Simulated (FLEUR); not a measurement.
# MnAs: a ladder in all numerical settings together, part 3 of 3

Aim: see how far the moments and order energies of MnAs move with all numerical settings together, and what each rung costs.

FLEUR MaX-R8.1; PBE; all-electron FLAPW, Dirac cores, scalar-relativistic bands.

So far, largest spin moment in the muffin-tin sphere (μB): step 2 (rung 1 (Kmax 2.34 1/bohr, mesh 4×4×2), start ferro ++) 2.86; step 5 (rung 2 (Kmax 2.88 1/bohr, mesh 6×6×6), start antiferro +-) 3.16; step 6 (rung 3 (Kmax 3.6 1/bohr, mesh 8×8×8), start ferro ++) 3.33; step 7 (rung 3 (Kmax 3.6 1/bohr, mesh 8×8×8), start antiferro +-) 3.17; step 8 (rung 4 (Kmax 4.14 1/bohr, mesh 12×12×6), start ferro ++) 3.35.

The database entry behind the starting cell differs from later determinations by our own check (0.1 to 0.3 % short, probably kX units), so it need not match the best structure at ambient conditions.

## (9) Rung 4 (Kmax 4.14 1/bohr, mesh 12×12×6), start antiferro +-

inp.xml reads:

```
<?xml version="1.0" encoding="UTF-8" standalone="no"?>
<fleurInput fleurInputVersion="0.39">
   <comment>
      MnAs
   </comment>
   <calculationSetup>
      <cutoffs Kmax="4.14" Gmax="12.4" GmaxXC="12.4" numbands="0"/>
      <scfLoop itmax="90" minDistance="0.00002" maxIterBroyd="15" imix="Anderson" alpha="0.05" precondParam="0.0" spinf="2.0" sdNocoIR="T"/>
      <coreElectrons ctail="T" frcor="F" kcrel="0" coretail_lmax="0"/>
      <xcFunctional name="pbe" relativisticCorrections="F"/>
      <magnetism jspins="2"/>
      <soc l_soc="F" theta="0.0" phi="0.0" spav="F"/>
      <expertModes spex="0" secvar="F"/>
      <geometryOptimization l_f="F" forcealpha="1.0" forcemix="BFGS" epsdisp="0.00001" epsforce="0.00001"/>
      <ldaU l_linMix="F" mixParam="0.05" spinf="1.0"/>
   </calculationSetup>
   <cell>
      <bzIntegration valenceElectrons="60.0" mode="hist" fermiSmearingEnergy="0.00183747">
         <kPointListSelection listName="default-1"/>
         <xi:include xmlns:xi="http://www.w3.org/2001/XInclude" href="kpts.xml"> </xi:include>
      </bzIntegration>
      <xi:include xmlns:xi="http://www.w3.org/2001/XInclude" href="sym.xml"> </xi:include>
      <bulkLattice scale="1.0">
         <bravaisMatrix>
            <row-1>    7.0108839222282047     0.0000000000188973     0.0000000000000000</row-1>
            <row-2>   -3.5054419611141023     6.0716035796279417     0.0000000000000000</row-2>
            <row-3>    0.0000000000000000     0.0000000000000000    10.7544313750985996</row-3>
         </bravaisMatrix>
      </bulkLattice>
   </cell>
   <atomSpecies>
      <species name="Manganese 3.501" element="Mn" atomicNumber="25">
         <mtSphere radius="2.37" gridPoints="783" logIncrement="0.016"/>
         <atomicCutoffs lmax="10" lnonsphr="8"/>
         <electronConfig flipSpins="F">
            <coreConfig>(1s1/2) (2s1/2) (2p1/2) (2p3/2)</coreConfig>
            <valenceConfig>(3s1/2) (3p1/2) (3p3/2) (4s1/2) (3d3/2) (3d5/2)</valenceConfig>
            <stateOccupation state="(3d3/2)" spinUp="1.2505" spinDown="0.7495"/>
            <stateOccupation state="(3d5/2)" spinUp="3.0" spinDown="0.0"/>
         </electronConfig>
         <energyParameters s="4" p="4" d="3" f="4"/>
         <lo type="SCLO" l="0" n="3" eDeriv="0"/>
         <lo type="SCLO" l="1" n="3" eDeriv="0"/>
      </species>
      <species name="Manganese -3.501" element="Mn" atomicNumber="25">
         <mtSphere radius="2.37" gridPoints="783" logIncrement="0.016"/>
         <atomicCutoffs lmax="10" lnonsphr="8"/>
         <electronConfig flipSpins="F">
            <coreConfig>(1s1/2) (2s1/2) (2p1/2) (2p3/2)</coreConfig>
            <valenceConfig>(3s1/2) (3p1/2) (3p3/2) (4s1/2) (3d3/2) (3d5/2)</valenceConfig>
            <stateOccupation state="(3d3/2)" spinUp="0.7495" spinDown="1.2505"/>
            <stateOccupation state="(3d5/2)" spinUp="0.0" spinDown="3.0"/>
         </electronConfig>
         <energyParameters s="4" p="4" d="3" f="4"/>
         <lo type="SCLO" l="0" n="3" eDeriv="0"/>
         <lo type="SCLO" l="1" n="3" eDeriv="0"/>
      </species>
      <species name="Arsenic (As)" element="As" atomicNumber="33">
         <mtSphere radius="2.37" gridPoints="783" logIncrement="0.016"/>
         <atomicCutoffs lmax="10" lnonsphr="8"/>
         <electronConfig flipSpins="F">
            <coreConfig>(1s1/2) (2s1/2) (2p1/2) (2p3/2) (3s1/2) (3p1/2) (3p3/2)</coreConfig>
            <valenceConfig>(4s1/2) (3d3/2) (3d5/2) (4p1/2) (4p3/2)</valenceConfig>
            <stateOccupation state="(4p1/2)" spinUp="0.500000" spinDown="0.500000"/>
            <stateOccupation state="(4p3/2)" spinUp="1.000000" spinDown="1.000000"/>
         </electronConfig>
         <energyParameters s="4" p="4" d="3" f="4"/>
      </species>
   </atomSpecies>
   <atomGroups>
      <atomGroup species="Manganese 3.501">
         <relPos label="                   1">.0000000000 .0000000000 .0000000000</relPos>
         <force calculate="T" relaxXYZ="TTT"/>
      </atomGroup>
      <atomGroup species="Manganese -3.501">
         <relPos label="                   2">.0000000000 .0000000000 1.000/2.000</relPos>
         <force calculate="T" relaxXYZ="TTT"/>
      </atomGroup>
      <atomGroup species="Arsenic (As)">
         <relPos label="                   3">1.000/3.000 -1.000/3.000 1.000/4.000</relPos>
         <relPos label="                   4">-1.000/3.000 1.000/3.000 -1.000/4.000</relPos>
         <force calculate="T" relaxXYZ="TTT"/>
      </atomGroup>
   </atomGroups>
   <output dos="F" band="F" slice="F">
      <bandDOS minEnergy="-.5*Htr" maxEnergy="0.5*Htr" sigma="0.015" storeEVData="T"/>
      <plotting iplot="0" polar="F">
         <plot TwoD="T" vec1="  1.0  0.0  0.0" vec2="  0.0  1.0  0.0" vec3="  0.0  0.0  1.0" zero="  0.0  0.0  0.0" file="plot"/>
      </plotting>
      <moessbauerParams electricFieldGradient="F" isomerShift="F" coreHyperfine="F" valenceHyperfine="F"/>
   </output>
</fleurInput>
```

crystal.txt reads:

```
MnAs
&input film=F cartesian=F /
3.70999999998  0.00000000001  0.00000000000
-1.85499999999  3.21295424802  0.00000000000
0.00000000000  0.00000000000  5.69100000000
1.8897261246
1.0 1.0 1.0

4
25 0.00000000000  0.00000000000  0.00000000000 : 3.501
25 0.00000000000  0.00000000000  0.50000000000 : -3.501
33 0.33333333333  0.66666666667  0.25000000000
33 0.66666666667  0.33333333333  0.75000000000

&kpt div1=12 div2=12 div3=6 gamma=T /
```

Started as:

```console
> OMP_NUM_THREADS=1 inpgen -f crystal.txt > inpgen.log  # inp.xml is then edited as shown
> OMP_NUM_THREADS=1 mpirun -n 4 fleur_MPI > fleur.log
```

Log:

```text
[banner, memory and clock lines left out]
Welcome to FLEUR        (www.flapw.de)
      MaX-Release 8.1          (www.max-centre.eu)

 ========== k-point set info ==========
 Selected k-point list: default-1
 k-point list type: mesh
 12 x 12 x 6
 Number of k points: 100

 [... set-up left out ...]
 Iteration:     1   Distance:       6.94472386 me/bohr^3
 Iteration:     2   Distance:       6.07905356 me/bohr^3
 Iteration:     3   Distance:       5.34283619 me/bohr^3
 Iteration:     4   Distance:       2.32707259 me/bohr^3
 Iteration:     5   Distance:       1.78107775 me/bohr^3
[...]
<sumOfEigenvalues value="    -3949.1648605569">
               <coreElectrons value="-3905.3351459884"/>
               <valenceElectrons value="-43.8297145685"/>
            </sumOfEigenvalues>
         [... left out ...]
            <freeEnergy value="-6839.4995348913"/>
            <extrapolationTo0K value="-6839.4989437139"/>
         </totalEnergy>
         <densityConvergence units="me/bohr^3">
            <chargeDensity spin="1" distance="0.0000062438"/>
            <chargeDensity spin="2" distance="0.0000056875"/>
            <overallChargeDensity distance="0.0000081703"/>
            <spinDensity distance="0.0000087127"/>
         </densityConvergence>
      </iteration>
```

Wall time 3.3 min (4 MPI ranks of Arm Neoverse V1, shared host); peak memory 0.37 GiB; 13 min of CPU time.

This step gave:

| Property | Result |
| --- | --- |
| free energy | -186112.2636 eV |
| program's band gap on this mesh (in a metal only a level spacing) | 1.94e-8 eV |
| magnetization | 0 μB |
| final state | antiferromagnetic |
| largest moment | 3.164 μB |

This start lies +111.2 meV a seeded atom from the first, a change of -2.7 meV since rung 3; its largest moment is 3.16 μB.

## (10) A faulty input

A slip in the input shows what the program catches and what it lets pass.

inp.xml reads:

```
<?xml version="1.0" encoding="UTF-8" standalone="no"?>
<fleurInput fleurInputVersion="0.39">
   <comment>
      MnAs
   </comment>
   <calculationSetup>
      <cutoffs Kmax="3.6" Gmax="10.8" GmaxXC="10.8" numbands="0"/>
      <scfLoop itmax="75" minDistance="0.00002" maxIterBroyd="15" imix="Anderson" alpha="small" precondParam="0.0" spinf="2.0" sdNocoIR="T"/>
      <coreElectrons ctail="T" frcor="F" kcrel="0" coretail_lmax="0"/>
      <xcFunctional name="pbe" relativisticCorrections="F"/>
      <magnetism jspins="2"/>
      <soc l_soc="F" theta="0.0" phi="0.0" spav="F"/>
      <expertModes spex="0" secvar="F"/>
      <geometryOptimization l_f="F" forcealpha="1.0" forcemix="BFGS" epsdisp="0.00001" epsforce="0.00001"/>
      <ldaU l_linMix="F" mixParam="0.05" spinf="1.0"/>
   </calculationSetup>
   <cell>
      <bzIntegration valenceElectrons="60.0" mode="hist" fermiSmearingEnergy="0.00183747">
         <kPointListSelection listName="default-1"/>
         <xi:include xmlns:xi="http://www.w3.org/2001/XInclude" href="kpts.xml"> </xi:include>
      </bzIntegration>
      <xi:include xmlns:xi="http://www.w3.org/2001/XInclude" href="sym.xml"> </xi:include>
      <bulkLattice scale="1.0">
         <bravaisMatrix>
            <row-1>    7.0108839222282047     0.0000000000188973     0.0000000000000000</row-1>
            <row-2>   -3.5054419611141023     6.0716035796279417     0.0000000000000000</row-2>
            <row-3>    0.0000000000000000     0.0000000000000000    10.7544313750985996</row-3>
         </bravaisMatrix>
      </bulkLattice>
   </cell>
   <atomSpecies>
      <species name="Manganese 3.501" element="Mn" atomicNumber="25">
         <mtSphere radius="2.37" gridPoints="783" logIncrement="0.016"/>
         <atomicCutoffs lmax="8" lnonsphr="6"/>
         <electronConfig flipSpins="F">
            <coreConfig>(1s1/2) (2s1/2) (2p1/2) (2p3/2)</coreConfig>
            <valenceConfig>(3s1/2) (3p1/2) (3p3/2) (4s1/2) (3d3/2) (3d5/2)</valenceConfig>
            <stateOccupation state="(3d3/2)" spinUp="1.2505" spinDown="0.7495"/>
            <stateOccupation state="(3d5/2)" spinUp="3.0" spinDown="0.0"/>
         </electronConfig>
         <energyParameters s="4" p="4" d="3" f="4"/>
         <lo type="SCLO" l="0" n="3" eDeriv="0"/>
         <lo type="SCLO" l="1" n="3" eDeriv="0"/>
      </species>
      <species name="Arsenic (As)" element="As" atomicNumber="33">
         <mtSphere radius="2.37" gridPoints="783" logIncrement="0.016"/>
         <atomicCutoffs lmax="8" lnonsphr="6"/>
         <electronConfig flipSpins="F">
            <coreConfig>(1s1/2) (2s1/2) (2p1/2) (2p3/2) (3s1/2) (3p1/2) (3p3/2)</coreConfig>
            <valenceConfig>(4s1/2) (3d3/2) (3d5/2) (4p1/2) (4p3/2)</valenceConfig>
            <stateOccupation state="(4p1/2)" spinUp="0.500000" spinDown="0.500000"/>
            <stateOccupation state="(4p3/2)" spinUp="1.000000" spinDown="1.000000"/>
         </electronConfig>
         <energyParameters s="4" p="4" d="3" f="4"/>
      </species>
   </atomSpecies>
   <atomGroups>
      <atomGroup species="Manganese 3.501">
         <relPos label="                   1">.0000000000 .0000000000 .0000000000</relPos>
         <relPos label="                   2">.0000000000 .0000000000 1.000/2.000</relPos>
         <force calculate="T" relaxXYZ="TTT"/>
      </atomGroup>
      <atomGroup species="Arsenic (As)">
         <relPos label="                   3">1.000/3.000 -1.000/3.000 1.000/4.000</relPos>
         <relPos label="                   4">-1.000/3.000 1.000/3.000 -1.000/4.000</relPos>
         <force calculate="T" relaxXYZ="TTT"/>
      </atomGroup>
   </atomGroups>
   <output dos="F" band="F" slice="F">
      <bandDOS minEnergy="-.5*Htr" maxEnergy="0.5*Htr" sigma="0.015" storeEVData="T"/>
      <plotting iplot="0" polar="F">
         <plot TwoD="T" vec1="  1.0  0.0  0.0" vec2="  0.0  1.0  0.0" vec3="  0.0  0.0  1.0" zero="  0.0  0.0  0.0" file="plot"/>
      </plotting>
      <moessbauerParams electricFieldGradient="F" isomerShift="F" coreHyperfine="F" valenceHyperfine="F"/>
   </output>
</fleurInput>
```

crystal.txt reads:

```
MnAs
&input film=F cartesian=F /
3.70999999998  0.00000000001  0.00000000000
-1.85499999999  3.21295424802  0.00000000000
0.00000000000  0.00000000000  5.69100000000
1.8897261246
1.0 1.0 1.0

4
25 0.00000000000  0.00000000000  0.00000000000 : 3.501
25 0.00000000000  0.00000000000  0.50000000000 : 3.501
33 0.33333333333  0.66666666667  0.25000000000
33 0.66666666667  0.33333333333  0.75000000000

&kpt div1=12 div2=12 div3=6 gamma=T /
```

Log:

```text
Welcome to FLEUR        (www.flapw.de)
      MaX-Release 8.1          (www.max-centre.eu)
 Unknown character string found: small
 Defined variables:
Pi = 3.1415926536
Deg = .0174532925
Ang = 1.8897261248
nm = 18.8972612477
pm = .0188972612
Bohr = 1.0000000000
Htr = 1.0000000000
eV = .0367493222
Ry = .5000000000
up = 999.0000000000
down = -999.0000000000
**************FLEUR-Error*****************
Error message: Error in expression:Unknown character string found: small
Error occurred in subroutine: calculator
Error from PE:0/4
*****************************************

Memory (rank 0): 0.026 GB (peak 0.025 GB)
```

Elapsed: 2.5 s, on 4 MPI ranks; peak memory 0.1 GiB.

The program refused the input before any cycle.

The program's message: “Error in expression:Unknown character string found: small”

The fault in the input: a word for a number.

The field takes a number or an expression of known constants, and this word is neither.

## (11) The rungs together

Ladder, by row:

| rung | Kmax (1/bohr) | mesh | lmax, lnonsphr | state from the first start | state from the second start | second less first (meV a seeded atom) | moment, first (μB) | moment, second (μB) | CPU time (s), all starts |
| --- | --- | --- | --- | --- | --- | --- | --- | --- | --- |
| 1 | 2.34 | 4x4x2 | 6, 4 | ferromagnetic | antiferromagnetic | 88.8 | 2.858 | 2.977 | 45.78 |
| 2 | 2.88 | 6x6x6 | 6, 6 | ferromagnetic | antiferromagnetic | 96.09 | 3.371 | 3.162 | 99.63 |
| 3 | 3.6 | 8x8x8 | 8, 6 | ferromagnetic | antiferromagnetic | 113.9 | 3.326 | 3.169 | 374.3 |
| 4 | 4.14 | 12x12x6 | 10, 8 | ferromagnetic | antiferromagnetic | 111.2 | 3.346 | 3.164 | 1265 |

## (12) What came out

```json
{"range of the moment in the table, first start": "2.86 to 3.37 μB", "range of CPU time": "46 s to 21 min", "range of the energy difference": "88.8 to 114 meV a seeded atom", "first rung from which all stay within 5.6 meV of the last, moments within 0.06 μB": "3"}
```

In words: From rung 3 on the result stays within 2.7 meV of the last rung, inside the margin of 5.6 meV (5 % of the last value, 2 meV at least; moments within 0.06 μB), at 30 % of the last rung's cost. The first start ends lower on every rung, so the sign of the difference is steady; whether functional and cell give the true order is another matter. Differences are of free energies, so a wide smearing enters them.

[Logs and program files are shortened in this print: banners, set-up blocks, solver, clock and traceback lines can be left out without a mark of their own.]

[Logs are printed without paths, hosts, clocks, repeated set-up lines and the standing remarks that a program may print on its own settings, such as how far it seeks lower states.]

[Hosts, paths, dates, database ids (printed as entryN), source tags and the programs' standing remarks are cut or masked in the printed files.]

[Where a cell is said to come from a database of computed structures, the database is the Materials Project.]
